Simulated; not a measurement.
# N_O (−1) in a 72-atom cell of SiO2 (P3_121), part 2 of 2

Aim: the structure, spin and electronic states of N_O in SiO2 (P3_121) with charge −1. The model is a cell of 72 host atoms with 1 O taken out and 1 N put in.

Plane-wave PAW DFT, r2SCAN; relaxation and single points of a defect supercell at fixed charge in a uniform background.

So far: The starting structure; Relaxing the atoms, r2SCAN.

### 3. Single point on the relaxed structure

Level of this step: plane-wave PAW DFT, r2SCAN; single point of a charged defect supercell on the structure relaxed with r2SCAN; PAW set soft_1.

The relaxed structure is kept and the sampling changed to a 2×2×2 shifted mesh. This run also reports how far each state near the gap is spread.

The sampling is now a 2×2×2 shifted mesh.

Contents of qm1.point/input.yaml:

```yaml
crystal:
  checkpoint: "../qm1.relax.run"
  host: checkpoint
total_charge: -1
basis:
  ecutwfc: 500
  xc_grid: 2
hamiltonian:
  xc: r2scan
  pseudopotentials: { kind: paw, paw: { folder: soft_1 } }
kpoints:
  mp_grid: { grid: [2, 2, 2], shift: [0.5, 0.5, 0.5] }
scf:
  occupations: { method: fermi_dirac, width: 0.01 }
  max_iter: 60
output:
  forces: true
  eigenvalues: true
  charged_corrections:
    epsilon: [2.49, 2.49, 2.52]
    static_epsilon: [4.64, 4.64, 4.86]
    defect_position: [0.293394, 0.427913, 0.558959]
  eigenstates: { localisation: true }
  populations: true
  band_densities: [{ bands: [v1, v1] }, { bands: [c1, c1] }]
  write_density: true
  write_potential: true
  volumetric_format: npy
checkpoint:
  read: "../qm1.relax.run"
  write: "../qm1.point.run"
  compress: false
  write_wavefunctions: false
  write_every: 100000
```

On the command line:

```bash
dft run input.yaml --threads 8 --pin off --max-ram 22609MiB --backend cpu --events-out ev --progress --plain --runs-dir out
```

Numbers of over 12 decimals in the logs are rounded to 6 here.

What it wrote:

```text
[...]
crystal.checkpoint: the structure is that of <dir>, a `relax` run, at its step 6: its result, under r2scan at a charge of -1 e; 72 atoms read, 0 with a starting moment; crystal.structure_sha256 for this input is
[...]
Crystal: 72 atoms, lattice volume = 908.797 Å³
Basis set: ecut = 500 eV, 23025 PW (Γ), exchange–correlation on 144×144×160 points (8 copies of the dense FFT grid, shifted against one another)
Bands: 264, of which v1, the nominal top of the filled ones, is band 192 counted from 1 (191 counted from 0)
Symmetry: 1 space group operations
[...]
k-points: 4 of 8 (time reversal used)
[...]
Stability of the state it starts from, as read at its close in the unpolarized treatment: not read negative (Ritz values of 1 − χ₀K, real part plus size of imaginary part, from 0.98 to 1.3, by its mixing steps under no symmetry)
[...]
SCF iter   4: F=-42531.452986 eV  HF=-42531.452986 eV  |F-HF|=7.92e-9  |Δ(HF+E_count)|=   1.03e-7  Δρ=1.78e-6  dr2=2.72e-8  dr2_τ=1.19e-9  ethr=2.60e-11  ⟨swp⟩=13.5  Hψ=8256  notcnv=0
SCF 1 converged in 4 iterations: F = -42531.452986 eV  dr2 = 2.72e-8
[...]
SCF converged after 4 iterations
Free energy (F): -42531.452986 eV
[...]
Internal energy: -42531.452986 eV  (E = F + TS)
E sigma→0 (E₀):  -42531.452986 eV
Fermi energy:    6.734241 eV
[...]
--- Forces (eV/Å), atoms counted from 1 ---
  atom   1  Si    -0.00178837    -0.00066120    -0.00115437
  atom   2  Si    -0.00008843    -0.00182865     0.00015678
  [... 1 atom left out ...]
  atom   4  O     -0.00063557     0.00050859     0.00127808
  [... 4 atoms left out ...]
  atom   9  O      0.00043965     0.00064514    -0.00092372
  atom  10  Si     0.00062558    -0.00815880     0.00324186
  [... 3 atoms left out ...]
  atom  14  N     -0.00683679     0.00091146     0.00889980
  atom  15  O     -0.00271044     0.00566508     0.00130283
  atom  16  O     -0.00085775     0.00135030    -0.00222547
  [... 9 atoms left out ...]
  atom  26  O      0.00564566    -0.00140320    -0.00437531
  [... 3 atoms left out ...]
  atom  30  Si     0.00415454    -0.00876269    -0.00398662
  [... 3 atoms left out ...]
  atom  34  O     -0.00361784     0.00177161    -0.00413220
  atom  35  O      0.00760646     0.00329230     0.00142559
  [... 37 atoms left out ...]
  max |Σ_I F_I| component: 2.17e-3 eV/Å
[...]
F Makov-Payne    = n/a  (the rows are of the electrons' constant alone; dft place-levels tells what screens the charge)
[...]
--- Band table (eV) ---
[...]
[... further k-points left out ...]
--- Löwdin populations: 72 sites ---
  site symbol       q [e]
     0     Si      2.2038
     1     Si      2.2094
  [... 1 atom left out ...]
     3      O      6.8024
  [... 4 atoms left out ...]
     8      O      6.8020
     9     Si      2.3578
  [... 3 atoms left out ...]
    13      N      6.0641
    14      O      6.7996
    15      O      6.8017
  [... 9 atoms left out ...]
    25      O      6.7880
  [... 3 atoms left out ...]
    29     Si      2.3610
  [... 3 atoms left out ...]
    33      O      6.8014
    34      O      6.8035
  [... 37 atoms left out ...]
  spilling = 0.013698 (of n_electrons = 384.000000)
--- Band densities, each state counted as filled ---
  window                                       electrons  max residual (eV)  cut levels
  bands: [v1, v1]                               2.000000             3.5e-9           0
  bands: [c1, c1]                               2.000000             6.9e-5           0
```

Wall time 3.2 min (8 threads of Arm Neoverse V2, shared host); peak memory 5.5 GiB.

The column dr2 measures how far the density is from self-consistency, as an energy; F and HF (Harris–Foulkes) agree once it is small.

Under r2SCAN at a 2×2×2 shifted mesh the largest force component on this structure is 0.01 eV/Å.

States next to the filling edge at the first k-point, on the run's own zero (eigenstates.tsv). The participation number counts the atoms that a state is spread over, of 72; bands count from 0.

| spin | band | energy (eV) | occupation | participation | largest share on | share |
| --- | --- | --- | --- | --- | --- | --- |
| both | 186 | 1.871 | 2.00 | 35.9 | O15 | 0.07 |
| both | 187 | 1.957 | 2.00 | 22.7 | O9 | 0.11 |
| both | 188 | 2.052 | 2.00 | 14.5 | O34 | 0.17 |
| both | 189 | 2.094 | 2.00 | 13.4 | O9 | 0.18 |
| both | 190 | 4.086 | 2.00 | 1.9 | N14 | 0.71 |
| both | 191 | 4.457 | 2.00 | 1.9 | N14 | 0.72 |
| both | 192 | 9.431 | 0.00 | 64.4 | O61 | 0.02 |
| both | 193 | 10.111 | 0.00 | 49.1 | O23 | 0.03 |
| both | 194 | 10.203 | 0.00 | 47.8 | O5 | 0.04 |
| both | 195 | 10.376 | 0.00 | 57.8 | O59 | 0.03 |
| both | 196 | 10.877 | 0.00 | 53.4 | O33 | 0.03 |

Under r2SCAN at the first k-point of a 2×2×2 shifted mesh, the highest filled state is spread over 2 of 72 atoms, and the lowest empty one, 4.97 eV above it, is spread over 64 of 72 atoms.

Löwdin populations of the atoms near the centre, and their excess over far atoms of the same element, which can also hold differences between inequivalent host sites (the log counts sites from 0):

```
atom  distance from the centre (Å)  electrons  excess
 N14                          0.21      6.064       -
Si10                          1.52      2.358   0.153
Si30                          1.59      2.361   0.156
 O16                          2.58      6.802   0.005
  O9                          2.68      6.802   0.006
 O15                          2.69      6.800   0.003
 O35                          2.71      6.804   0.007
  O4                          2.72      6.802   0.006
```

Smooth density of the highest filled band in the bc plane at fractional x = 0.293, through the centre, with atoms of Si and O and N within 0.45 Å of it.

Ten steps, logarithmic in the rise over the least value, from '0' (0.00 × 1e-1 Å⁻³) to '9' (6.64 × 1e-1 Å⁻³), each cell a mean:
```
0000000000000000000000000000
0000000000000000000000000000
0000000000000000000000000000
0000000000000001110000000000
0000000000000002210000000000
0000000000000000000000000000
0000000000111000000000000000
0000000001234420000000000000
0000110013466541000011000000
0000010034688620000000000000
0000000134579863100000000000
0000000012269974200000000000
0000000001356753100000000000
0000000000233321100000000000
0000000000011100000000000000
0000000000000000000000000000
0000000000000000000000000000
0000000000000000000000000000
0000000000000000000000000000
0000000000000000000000000000
0000000000000000000000000000
0000000000000000000000000000
0000000000000000000000000000
0000000000000000000000000000
```
Columns run along b (9.8 Å), rows up along c (10.8 Å). Atoms in or near the plane, at fractional coordinates: Si at (0.26, 0.00), O at (0.43, 0.06), Si at (0.28, 0.50), N at (0.45, 0.55), Si at (0.77, 0.00), O at (0.93, 0.06), Si at (0.77, 0.50), O at (0.93, 0.55).

Smooth density of the lowest empty band in the bc plane at fractional x = 0.293, through the centre, with atoms of Si and O and N within 0.45 Å of it.

Values in units of 1e-3 Å⁻³, 13 rows by 16 columns, each cell a mean:
```
2.4 3.4 3.5 2.9 2.3 3.6 1.9 1.1 1.8 2.8 3.3 3.2 2.4 3.5 2.0 1.4
1.6 2.1 2.7 2.2 2.0 2.6 2.3 1.4 0.9 1.2 2.0 2.1 2.2 2.7 2.8 2.0
1.2 0.8 1.7 2.6 2.4 2.2 1.7 0.6 1.3 0.9 0.9 2.0 2.3 2.5 2.1 0.7
0.9 0.9 1.4 1.7 1.9 2.0 1.7 1.1 0.6 0.6 0.9 1.2 1.7 2.3 2.5 1.8
1.9 2.2 0.6 0.4 0.8 0.9 0.7 0.8 0.5 1.1 0.5 0.3 0.7 1.2 1.0 1.4
0.6 1.2 0.4 0.5 0.9 0.5 4.9 7.9 1.1 0.4 0.5 0.7 1.3 0.7 7.7 9.6
0.6 1.2 1.1 1.2 0.8 0.4 1.8 2.8 0.5 0.8 1.7 2.2 1.4 1.6 1.6 1.7
1.4 1.5 1.2 1.0 1.1 1.2 0.8 0.6 0.7 1.4 1.8 1.5 1.5 2.4 2.1 1.5
0.6 0.7 1.5 1.7 1.6 1.7 1.5 0.8 0.4 0.7 1.8 2.2 2.1 2.4 2.3 1.2
1.3 0.8 1.8 2.7 2.8 2.9 2.6 1.1 1.1 0.7 1.7 3.0 3.4 3.5 3.0 1.1
1.4 2.3 1.7 1.4 2.3 2.7 2.5 2.4 1.3 1.8 1.3 1.4 2.6 3.2 2.8 2.3
1.9 2.6 0.7 0.5 2.1 1.3 6.8 5.2 2.0 2.6 0.7 0.5 2.3 1.5 6.3 5.6
0.9 2.3 1.7 2.1 2.6 1.3 9.6 7.5 0.9 2.3 1.8 2.1 2.5 1.2 9.1 8.3
```
Columns run along b (9.8 Å), rows up along c (10.8 Å). Atoms in or near the plane, at fractional coordinates: Si at (0.26, 0.00), O at (0.43, 0.06), Si at (0.28, 0.50), N at (0.45, 0.55), Si at (0.77, 0.00), O at (0.93, 0.06), Si at (0.77, 0.50), O at (0.93, 0.55).

Electrostatic potential energy in the bc plane at fractional x = 0.293, through the centre, with atoms of Si and O and N within 0.45 Å of it. With pseudopotentials it is smooth inside the atoms' cores, unlike the true potential.

Values in eV, 13 rows by 16 columns, each cell a mean:
```
 10   9   5 -10 -23 -16   4   9  10   9   5 -10 -23 -16   4   9
 10   9   8   6   5   6   9  10  10   9   8   7   5   6   9  10
 -4   2   8   9  10  10  10   8  -9  -3   9   9  10  10   9   8
-18  -8   6   9  10  10   8   0 -18  -8   6  10  10   9   7  -1
-28 -18   2   6   8   9   7  -8 -27 -18   2   5   7   8   4 -10
 -3   3   5  -3 -15  -9 -18 -29  -5   4   5  -5 -17 -11 -25 -30
  9   9   6 -13 -23 -24  -9  -9   8  10   5 -16 -26 -24  -8  -5
 10  10   8   3  -6  -3   7  10  10  10   8   2  -5  -1   7  10
  7   8   9   9   9   9  10  10   8   8   9   9   9   9   9   9
-11  -1   7   9  10   9   8   4 -11  -2   7   9   9   9   8   4
-29 -17   4   9   9   9   6 -10 -29 -16   4   9   9   9   6 -10
-15  -6   2   2   1   3 -14 -20 -15  -5   2   2   1   2 -13 -20
  5   7   5 -14 -25 -22 -24 -20   6   7   5 -14 -25 -22 -24 -21
```
Columns run along b (9.8 Å; values clipped at the 3rd and 97th percentile), rows up along c (10.8 Å). Atoms in or near the plane, at fractional coordinates: Si at (0.26, 0.00), O at (0.43, 0.06), Si at (0.28, 0.50), N at (0.45, 0.55), Si at (0.77, 0.00), O at (0.93, 0.06), Si at (0.77, 0.50), O at (0.93, 0.55).

From the caveats of place-levels on the r2SCAN run of this state at a 2×2×2 shifted mesh, each cut to its opening words:

- charge −1: its displacements don't fall off away from the defect: farther atoms stand 0.021 Å off the host's places

### 4. Results

```json
{"charge": "−1", "total moment": "none, the run has no spin polarisation", "energy gained in the first finished relaxation of this state as set up": "3.35 eV, from the randomly displaced start", "largest displacement from the ideal sites": "0.21 Å", "neighbours of N14": "Si 1.61, Si 1.62, O 2.69, O 2.72, O 2.75, O 2.76, O 2.77, O 2.80 Å", "correction by place-levels, image charge and alignment (r2SCAN)": "0.41 eV", "move of N14 off its site": "0.21 Å", "highest filled state at the first k-point": "spread over 2 of 72 atoms", "lowest empty state at the first k-point": "4.97 eV above it, spread over 64 of 72 atoms"}
```

In words: At charge −1 the cell relaxes by 3.35 eV from its start (a figure that depends in part on that start) in its first finished relaxation; after the last one (r2SCAN) atoms stand up to 0.21 Å from the ideal sites; at the first k-point the highest filled state is spread over 2 of 72 atoms and the lowest empty one lies 4.97 eV above it. place-levels (r2SCAN) holds charge −1 at 0 μB, and puts (0/−1) at 2.88 eV above the valence top, with a gap of 6.60 eV. The energy fell by 3.346 eV from the randomly displaced start; against the sites as typed, N14 ends farthest off, by 0.21 Å, once the mean shift is taken out. Against a neutral run at the same places, place-levels reads the difference in charge as narrow (0.91 Å where it is widest against the cell, wide from 1.48 Å); the carrier so read can be that of either run. Limits: r2SCAN makes the gap too small and tends to spread out bound carriers.

[Logs are printed without paths, hosts, clocks, repeated set-up lines and the standing remarks that a program may print on its own settings, such as how far it seeks lower states.]

[Hosts, paths, dates, database ids (printed as entryN), source tags and the programs' standing remarks are cut or masked in the printed files.]

[A defect's name tells the site on which it was built; relaxed atoms can leave that site.]

[For some hosts the program warned that the k-mesh of the response run may be too coarse for force constants and the static dielectric constant; such warnings are not shown here.]
